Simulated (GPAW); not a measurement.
**A GW chain in GPAW: AlP (F-43m)**

Aim: the G0W0 gap of AlP (F-43m) on PBE, step by step.

Program: GPAW 26.7.0. Level of theory: PBE and many-body steps on it, plane waves. Results are calculated unless marked as measured.

Most raw output is cut from this account.

## Step 1: The starting structure

The structure is cubic, space group F-43m (No. 216). Conventional cell: a = 5.473 Å, b = 5.473 Å, c = 5.473 Å, α = 90.00°, β = 90.00°, γ = 90.00°. Al has 4 P at 2.37 Å nearest. Nearest to P lie 4 Al at 2.37 Å. Farther neighbours are not listed.

The cell and positions are those that the Materials Project relaxed with its own functionals (PBE, PBE+U or r2SCAN), kept fixed.

## Step 2: Ground state

This step: GPAW 26.7.0; DFT, PBE, plane waves, PAW.

The ground-state density comes first.

Input file run.py:

```python
import json
import numpy as np
from gpaw.mpi import world
from ase import Atoms
from gpaw import GPAW, PW, FermiDirac

atoms = Atoms(['Al', 'P'],
    cell=[[0.0000000000, 2.7364837130, 2.7364837130],
      [2.7364837130, 0.0000000000, 2.7364837130],
      [2.7364837130, 2.7364837130, 0.0000000000]],
    scaled_positions=[[0.0000000000, 0.0000000000, 0.0000000000],
      [0.7500000000, 0.7500000000, 0.7500000000]],
    pbc=(True, True, True))
calc = GPAW(mode=PW(450),
    xc='PBE',
    kpts={'size': (8, 8, 8), 'gamma': True},
    occupations=FermiDirac(0.001),
    nbands=-7,
    convergence={'density': 1e-6, 'bands': -3},
    maxiter=100,
    txt='gs.txt')
atoms.calc = calc
res = {'energy': atoms.get_potential_energy()}
kpts = calc.get_ibz_k_points()
res['kpts'] = kpts
res['eigenvalues'] = [calc.get_eigenvalues(kpt=k) for k in range(len(kpts))]
res['n_electrons'] = calc.get_number_of_electrons()
calc.write('gs.gpw')

if world.rank == 0:
    with open('result.json', 'w') as f:
        json.dump(res, f, default=lambda x: x.tolist())
```

Launch:

```sh
$ mpirun -n 8 gpaw python run.py
```

Elapsed: 3.7 s, on 8 MPI ranks of Arm Neoverse V1, shared host; peak memory 0.89 GiB; 29 s of CPU time.

This step gave:

```
total energy               : -10.33 eV
gap                        : 1.591 eV
k of the valence top       : 0, 0, 0
k of the conduction bottom : 0.5, 0.5, 0
least direct gap           : 3.240 eV
```

The gap is indirect, with the least direct gap 1.65 eV higher.

## Step 3: Bands along the symmetry lines

The cheap functional maps the bands first; the places of the edges decide which points the dearer methods must see.

Input file run.py:

```python
import json
import numpy as np
from gpaw.mpi import world
from gpaw import GPAW

path = [[0.000000, 0.000000, 0.000000],
    [-0.062500, -0.062500, 0.000000],
    [-0.125000, -0.125000, 0.000000],
    [-0.187500, -0.187500, 0.000000],
    [-0.250000, -0.250000, 0.000000],
    [-0.312500, -0.312500, 0.000000],
    [-0.375000, -0.375000, 0.000000],
    [-0.437500, -0.437500, 0.000000],
    [-0.500000, -0.500000, 0.000000],
    [-0.484375, -0.484375, 0.031250],
    [-0.468750, -0.468750, 0.062500],
    [-0.453125, -0.453125, 0.093750],
    [-0.437500, -0.437500, 0.125000],
    [-0.421875, -0.421875, 0.156250],
    [-0.406250, -0.406250, 0.187500],
    [-0.390625, -0.390625, 0.218750],
    [-0.375000, -0.375000, 0.250000],
    [-0.375000, 0.000000, 0.375000],
    [-0.328125, 0.000000, 0.328125],
    [-0.281250, 0.000000, 0.281250],
    [-0.234375, 0.000000, 0.234375],
    [-0.187500, 0.000000, 0.187500],
    [-0.140625, 0.000000, 0.140625],
    [-0.093750, 0.000000, 0.093750],
    [-0.046875, 0.000000, 0.046875],
    [0.000000, 0.000000, 0.000000],
    [0.000000, 0.000000, 0.062500],
    [0.000000, 0.000000, 0.125000],
    [0.000000, 0.000000, 0.187500],
    [0.000000, 0.000000, 0.250000],
    [0.000000, 0.000000, 0.312500],
    [0.000000, 0.000000, 0.375000],
    [0.000000, 0.000000, 0.437500],
    [0.000000, 0.000000, 0.500000],
    [-0.062500, -0.031250, 0.468750],
    [-0.125000, -0.062500, 0.437500],
    [-0.187500, -0.093750, 0.406250],
    [-0.250000, -0.125000, 0.375000],
    [-0.312500, -0.156250, 0.343750],
    [-0.375000, -0.187500, 0.312500],
    [-0.437500, -0.218750, 0.281250],
    [-0.500000, -0.250000, 0.250000],
    [-0.500000, -0.281250, 0.218750],
    [-0.500000, -0.312500, 0.187500],
    [-0.500000, -0.343750, 0.156250],
    [-0.500000, -0.375000, 0.125000],
    [-0.500000, -0.406250, 0.093750],
    [-0.500000, -0.437500, 0.062500],
    [-0.500000, -0.468750, 0.031250],
    [-0.500000, -0.500000, 0.000000]]
calc = GPAW('gs.gpw').fixed_density(kpts=path,
    symmetry='off',
    nbands=14,
    convergence={'bands': 10},
    txt='bands.txt')
res = {}
kpts = calc.get_ibz_k_points()
res['kpts'] = kpts
res['eigenvalues'] = [calc.get_eigenvalues(kpt=k) for k in range(len(kpts))]
res['n_electrons'] = calc.get_number_of_electrons()

if world.rank == 0:
    with open('result.json', 'w') as f:
        json.dump(res, f, default=lambda x: x.tolist())
```

Launch:

```sh
$ mpirun -n 8 gpaw python run.py
```

Elapsed: 3.6 s, on 8 MPI ranks; peak memory 0.9 GiB.

Numbers from this step:

```
gap                        : 1.591 eV
k of the valence top       : 0, 0, 0
k of the conduction bottom : -0.5, -0.5, 0
least direct gap           : 3.240 eV
```

The gap is 1.591 eV, as in the run before at this level.

Electronic bands along the path, in eV, zero at the top of the highest filled band; v1 is the highest filled band, c1 the lowest empty one:

```
    point      v4     v3     v2     v1    c1    c2     c3     c4
        Γ  -11.47   0.00   0.00   0.00  3.24  4.55   4.55   4.55
  halfway  -10.59  -2.89  -1.28  -1.28  2.86  4.07   7.05   7.05
        X   -9.15  -5.28  -2.09  -2.09  1.59  2.47  11.01  11.01
  halfway   -9.14  -5.20  -2.66  -2.00  1.96  3.20   9.92  10.25
        U   -9.18  -5.00  -3.39  -1.72  2.44  5.10   8.43   8.70
jump to K   -9.18  -5.00  -3.39  -1.72  2.44  5.10   8.43   8.70
  halfway  -10.51  -3.42  -1.93  -0.42  4.27  5.25   5.48   6.17
        Γ  -11.47   0.00   0.00   0.00  3.24  4.55   4.55   4.55
  halfway  -10.81  -3.16  -0.44  -0.44  3.30  5.13   5.13   6.89
        L   -9.80  -5.50  -0.76  -0.76  2.79  4.81   4.81   8.26
  halfway   -9.49  -5.14  -2.58  -1.47  3.94  4.52   6.86   7.68
        W   -9.10  -4.90  -3.15  -2.79  4.32  5.90   6.14   6.36
  halfway   -9.13  -5.12  -2.63  -2.48  2.66  3.58   8.62   8.98
        X   -9.15  -5.28  -2.09  -2.09  1.59  2.47  11.01  11.01
```

## Step 4: Empty states on the mesh, 4×4×4 mesh, 180 bands

The sums over transitions need many empty states on a uniform mesh; this step solves for them.

Input file run.py:

```python
import json
import numpy as np
from gpaw.mpi import world
from gpaw import GPAW

calc = GPAW('gs.gpw').fixed_density(kpts={'size': (4, 4, 4), 'gamma': True},
    parallel={'domain': 1, 'band': 1},
    txt='nscf.txt')
calc.diagonalize_full_hamiltonian(nbands=180)
calc.write('full.gpw', mode='all')
res = {}
kpts = calc.get_ibz_k_points()
res['kpts'] = kpts
res['eigenvalues'] = [calc.get_eigenvalues(kpt=k) for k in range(len(kpts))]
res['n_electrons'] = calc.get_number_of_electrons()

if world.rank == 0:
    with open('result.json', 'w') as f:
        json.dump(res, f, default=lambda x: x.tolist())
```

Launch:

```sh
$ mpirun -n 8 gpaw python run.py
```

It took 3.9 s on 8 MPI ranks; peak memory 0.91 GiB; 30 s of CPU time.

Numbers from this step:

- gap: 1.591 eV
- k of the valence top: 0, 0, 0
- k of the conduction bottom: 0.5, 0.5, 0
- least direct gap: 3.240 eV
- k points computed: 8
- lowest point of the top converged band, above the valence top: 140.9358 eV

On this mesh the gap is 1.591 eV.

## Step 5: Screening and self-energy, 4×4×4 mesh, 170 bands, screening to 150 eV

G0W0 replaces the xc potential by the self-energy, built once from these orbitals. Only a window of levels is corrected, while the sums run over the empty bands that the input names.

This step: G0W0 on PBE, plane waves, PAW.

Input file run.py:

```python
import json
import numpy as np
from gpaw.mpi import world
from gpaw.response.g0w0 import G0W0

gw = G0W0('full.gpw',
    filename='gw',
    kpts=[0, 5],
    bands=(2, 6),
    ecut=150,
    nbands=170,
    integrate_gamma='WS',
    ppa=True)
gw.calculate()
res = {mode: {k: v for k, v in r.items() if k != 'sigma_eskwn'}
       for mode, r in gw.all_results.items()}

if world.rank == 0:
    with open('result.json', 'w') as f:
        json.dump(res, f, default=lambda x: x.tolist())
```

Launch:

```sh
$ mpirun -n 8 gpaw python run.py
```

Elapsed: 18 s, on 8 MPI ranks; peak memory 2 GiB; 2.4 min of CPU time.

Numbers from this step:

```
G0W0 gap on the points computed              : 2.354 eV
least direct G0W0 gap on the computed points : 4.210 eV
Z at the valence top                         : 0.7734
Z at the conduction bottom                   : 0.8010
starting gap on the mesh                     : 1.591 eV
k of the valence top                         : 0, 0, 0
k of the conduction bottom                   : 0.5, 0.5, 0
```

The gap on the mesh goes from 1.59 eV to 2.35 eV, a correction of +0.76 eV.

Limits: finite bands, cutoff and mesh; coarse k mesh. v1 is the top filled band, c1 the lowest empty one. The levels before and after the correction (eV, zero at the valence-band top of each column):

```
           conduction bottom  valence top
Kohn-Sham               1.59         0.00
     G0W0               2.35         0.00
```

```
                       level  energy (eV)
Kohn-Sham            Γ v2-v1        0.000
Kohn-Sham               Γ c1        3.240
Kohn-Sham               Γ c2        4.548
Kohn-Sham  (0.5 0.5 0) v2-v1       -2.090
Kohn-Sham     (0.5 0.5 0) c1        1.591
Kohn-Sham     (0.5 0.5 0) c2        2.470
     G0W0            Γ v2-v1        0.000
     G0W0               Γ c1        4.210
     G0W0               Γ c2        5.592
     G0W0  (0.5 0.5 0) v2-v1       -2.214
     G0W0     (0.5 0.5 0) c1        2.354
     G0W0     (0.5 0.5 0) c2        3.379
```

## Step 6: Where the time went

Times are wall times on 8 MPI ranks of Arm Neoverse V1, shared host. The host was busy with other work, so they are no guide to cost.

```
                          step   time  share  memory (GiB)
                  ground state  3.7 s   13 %          0.89
bands along the symmetry lines  3.6 s   12 %           0.9
      empty states on the mesh  3.9 s   13 %          0.91
     screening and self-energy   18 s   62 %           2.0
```

## Step 7: Summary of results

```
PBE gap              : 1.59 eV, indirect
G0W0 gap on the mesh : 2.35 eV
GW settings          : 4×4×4 mesh, 170 bands, screening to 150 eV, Godby-Needs plasmon pole
known limits         : not at the basis limit; coarse k mesh
```

**Reading.** G0W0 moves the gap on the mesh from 1.59 eV to 2.35 eV (+0.76 eV), with Z of 0.77 and 0.80 at the edges. Only 2 of the mesh's irreducible points were corrected, so a valley elsewhere could overtake. The dearest step here is «screening and self-energy». Bands and cutoff are finite, so the gap is not at the basis limit. The miss can reach some tenths of an eV and take either sign; the mesh is an error of its own. These stock PAW sets were not made for GW. In the G0W0 run levels were corrected at 2 k points alone, so a gap called «on the mesh» is the least over those, and an edge elsewhere would be missed. The 4×4×4 mesh is coarse for this cell, which bears on the long-range parts of exchange and screening.

[Paths, hosts, dates, memory and timing lines, banners, echoed tables and standing remarks are left out of the program output.]

[Logs are printed without paths, hosts, clocks, repeated set-up lines and the standing remarks that a program may print on its own settings, such as how far it seeks lower states.]

[Runs of the session that timed out or met a known fault of the program may be left out.]

[Hosts, paths, dates, database ids (printed as entryN), source tags and the programs' standing remarks are cut or masked in the printed files.]
